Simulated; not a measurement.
# Si (Fd-3m): the host for defect calculations, part 2 of 2

Aim: the runs on the perfect crystal Si (Fd-3m) that a defect calculation needs first.

Plane-wave PAW DFT, PBEsol; relaxation of the host's cell and atoms; PAW set soft_1 (the session's first sound run).

So far. Step 3 (Dielectric tensors of the host): The electronic dielectric tensor is isotropic, 13.28. The static dielectric tensor is isotropic, 13.28.

## (5) Defect free supercell at the zone centre

Level of this step: plane-wave PAW DFT, PBEsol; single point of the defect-free host, a test of the k-point sampling; PAW set soft_1.

The supercell is run at the zone centre, to see how far that sampling misses the dense mesh.

System of this step: Si (Fd-3m). The cell holds 128 atoms: 128 Si. Its edges and angles: a = 15.368 Å, b = 15.368 Å, c = 15.368 Å, α = 60.0°, β = 60.0°, γ = 60.0°.

Input file pristine.sampling_gamma/input.yaml:

```yaml
crystal:
  lattice:
    - [0.0, 10.8669542739, 10.8669542739]
    - [10.8669542739, 0.0, 10.8669542739]
    - [10.8669542739, 10.8669542739, 0.0]
  atoms:
    - { symbol: Si, position: [0.1875, 0.1875, 0.1875] }
    - { symbol: Si, position: [0.125, 0.125, 0.125] }
    - { symbol: Si, position: [0.1875, 0.1875, 0.4375] }
    - { symbol: Si, position: [0.125, 0.125, 0.375] }
    - { symbol: Si, position: [0.1875, 0.1875, 0.6875] }
    - { symbol: Si, position: [0.125, 0.125, 0.625] }
    - { symbol: Si, position: [0.1875, 0.1875, 0.9375] }
    - { symbol: Si, position: [0.125, 0.125, 0.875] }
    - { symbol: Si, position: [0.1875, 0.4375, 0.1875] }
    - { symbol: Si, position: [0.125, 0.375, 0.125] }
    - { symbol: Si, position: [0.1875, 0.4375, 0.4375] }
    - { symbol: Si, position: [0.125, 0.375, 0.375] }
    - { symbol: Si, position: [0.1875, 0.4375, 0.6875] }
    - { symbol: Si, position: [0.125, 0.375, 0.625] }
    - { symbol: Si, position: [0.1875, 0.4375, 0.9375] }
    - { symbol: Si, position: [0.125, 0.375, 0.875] }
    - { symbol: Si, position: [0.1875, 0.6875, 0.1875] }
    - { symbol: Si, position: [0.125, 0.625, 0.125] }
    - { symbol: Si, position: [0.1875, 0.6875, 0.4375] }
    - { symbol: Si, position: [0.125, 0.625, 0.375] }
    - { symbol: Si, position: [0.1875, 0.6875, 0.6875] }
    - { symbol: Si, position: [0.125, 0.625, 0.625] }
    - { symbol: Si, position: [0.1875, 0.6875, 0.9375] }
    - { symbol: Si, position: [0.125, 0.625, 0.875] }
    - { symbol: Si, position: [0.1875, 0.9375, 0.1875] }
    - { symbol: Si, position: [0.125, 0.875, 0.125] }
    - { symbol: Si, position: [0.1875, 0.9375, 0.4375] }
    - { symbol: Si, position: [0.125, 0.875, 0.375] }
    - { symbol: Si, position: [0.1875, 0.9375, 0.6875] }
    - { symbol: Si, position: [0.125, 0.875, 0.625] }
[... 92 atom lines left out ...]
    - { symbol: Si, position: [0.9375, 0.9375, 0.4375] }
    - { symbol: Si, position: [0.875, 0.875, 0.375] }
    - { symbol: Si, position: [0.9375, 0.9375, 0.6875] }
    - { symbol: Si, position: [0.875, 0.875, 0.625] }
    - { symbol: Si, position: [0.9375, 0.9375, 0.9375] }
    - { symbol: Si, position: [0.875, 0.875, 0.875] }
basis:
  ecutwfc: 420
  xc_grid: 2
hamiltonian:
  xc: pbesol
  pseudopotentials: { kind: paw, paw: { folder: soft_1 }, xc_functional: pbe }
kpoints:
  mp_grid: { grid: [1, 1, 1] }
scf:
  occupations: { method: fermi_dirac, width: 0.01 }
  max_iter: 100
  lower_state_search: "off"
checkpoint:
  write: "../pristine.sampling_gamma.run"
  compress: false
  write_wavefunctions: false
  write_every: 100000
```

Launch:

```sh
> dft run input.yaml --threads 8 --pin off --max-ram 18841MiB --backend cpu --events-out ev --progress --plain --runs-dir out
```

Numbers of over 12 decimals in the logs are rounded to 6 here.

The log of the run:

```text
[...]
Crystal: 128 atoms, lattice volume = 2566.572 Å³
Basis set: ecut = 420 eV, 50237 PW (Γ), exchange–correlation on 216×216×216 points (8 copies of the dense FFT grid, shifted against one another)
Bands: 384, of which v1, the nominal top of the filled ones, is band 256 counted from 1 (255 counted from 0)
Symmetry: 3072 space group operations
[...]
k-points: 1
[...]
SCF iter   1: F=—  HF=-79554.292012 eV  |F-HF|=—  |Δ(HF+E_count)|=         —  Δρ=4.78e-2  dr2=5.31e1  ethr=3.10e-3  ⟨swp⟩=7.0  Hψ=1923  notcnv=0  defer=31
[...]
SCF iter   4: F=—  HF=-79538.634240 eV  |F-HF|=—  |Δ(HF+E_count)|=   9.90e-2  Δρ=4.50e-4  dr2=9.63e-3  ethr=2.31e-5  ⟨swp⟩=2.0  Hψ=524  notcnv=0  defer=35
automatic band count: iteration 4 solves 297 bands in place of 384: the levels show a gap, and the empty bands left out lie too high to hold charge; the band table lists the bands solved (type scf.n_extra_bands for more)
SCF iter   5: F=—  HF=-79538.639330 eV  |F-HF|=—  |Δ(HF+E_count)|=   5.09e-3  Δρ=6.17e-5  dr2=6.85e-5  ethr=1.88e-6  ⟨swp⟩=2.0  Hψ=524  notcnv=0  defer=35
[...]
SCF iter   7: F=-79538.639427 eV  HF=-79538.639427 eV  |F-HF|=1.07e-8  |Δ(HF+E_count)|=   1.99e-6  Δρ=5.96e-7  dr2=8.13e-9  ethr=1.95e-11  ⟨swp⟩=4.0  Hψ=748  notcnv=0
SCF 1 converged in 7 iterations: F = -79538.639427 eV  dr2 = 8.13e-9
[...]
SCF converged after 7 iterations
Free energy (F): -79538.639427 eV
[...]
Internal energy: -79538.639427 eV  (E = F + TS)
E sigma→0 (E₀):  -79538.639427 eV
Fermi energy:    6.486131 eV
[...]
```

It took 7.8 s on 8 threads of Arm Neoverse V2, shared host; peak memory 3 GiB.

## (6) Defect free supercell at the quarter point

The supercell is run at one point off the zone centre, to see how far that sampling misses the dense mesh.

pristine.sampling_quarter/input.yaml, as its differences from pristine.sampling_gamma/input.yaml of step 5:

```diff
@@ -50,3 +50,3 @@
 kpoints:
-  mp_grid: { grid: [1, 1, 1] }
+  mp_grid: { grid: [1, 1, 1], shift: [0.25, 0.25, 0.25] }
 scf:
@@ -56,3 +56,3 @@
 checkpoint:
-  write: "../pristine.sampling_gamma.run"
+  write: "../pristine.sampling_quarter.run"
   compress: false
```

The log of the run:

```text
[...]
Crystal: 128 atoms, lattice volume = 2566.572 Å³
Basis set: ecut = 420 eV, 50237 PW (Γ), exchange–correlation on 216×216×216 points (8 copies of the dense FFT grid, shifted against one another)
Bands: 384, of which v1, the nominal top of the filled ones, is band 256 counted from 1 (255 counted from 0)
Symmetry: 768 space group operations
k-points: 1
[...]
SCF iter   1: F=—  HF=-79559.971890 eV  |F-HF|=—  |Δ(HF+E_count)|=         —  Δρ=4.69e-2  dr2=5.05e1  ethr=3.10e-3  ⟨swp⟩=7.0  Hψ=2077  notcnv=0  defer=26
[...]
SCF iter   7: F=-79545.258539 eV  HF=-79545.258539 eV  |F-HF|=1.78e-9  |Δ(HF+E_count)|=   6.60e-7  Δρ=4.63e-7  dr2=7.38e-9  ethr=1.95e-11  ⟨swp⟩=3.0  Hψ=740  notcnv=0
SCF 1 converged in 7 iterations: F = -79545.258539 eV  dr2 = 7.38e-9
[...]
SCF converged after 7 iterations
Free energy (F): -79545.258539 eV
[...]
Internal energy: -79545.258539 eV  (E = F + TS)
E sigma→0 (E₀):  -79545.258539 eV
Fermi energy:    6.436787 eV
[...]
```

It took 8.2 s on 8 threads; peak memory 5.2 GiB.

## (7) Results

| Quantity | Value |
| --- | --- |
| primitive cell vectors, lengths | 3.842, 3.842, 3.842 Å |
| electronic dielectric constant | 13.28 |
| static dielectric constant | 13.28 |
| gap on the k-mesh of the response run (PBEsol) | 0.51 eV |
| energy an atom at the zone centre alone less that on the dense mesh | 0.098 eV |
| energy an atom at one point at (¼, ¼, ¼) less that on the dense mesh | 0.046 eV |

Step 2: The cell shrank by 0.6 % in volume. The k-mesh can miss the band edges, so this gap is an upper bound at this level. All at zero temperature.

[Logs are printed without paths, hosts, clocks, repeated set-up lines and the standing remarks that a program may print on its own settings, such as how far it seeks lower states.]

[Hosts, paths, dates, database ids (printed as entryN), source tags and the programs' standing remarks are cut or masked in the printed files.]

[Runs of the host that timed out are not shown.]

[For some hosts the program warned that the k-mesh of the response run may be too coarse for force constants and the static dielectric constant; such warnings are not always shown.]

[The program warned that the k-mesh of a response run behind this text may be too coarse: force constants, and the static dielectric constant and all else formed from them, are not shown converged.]
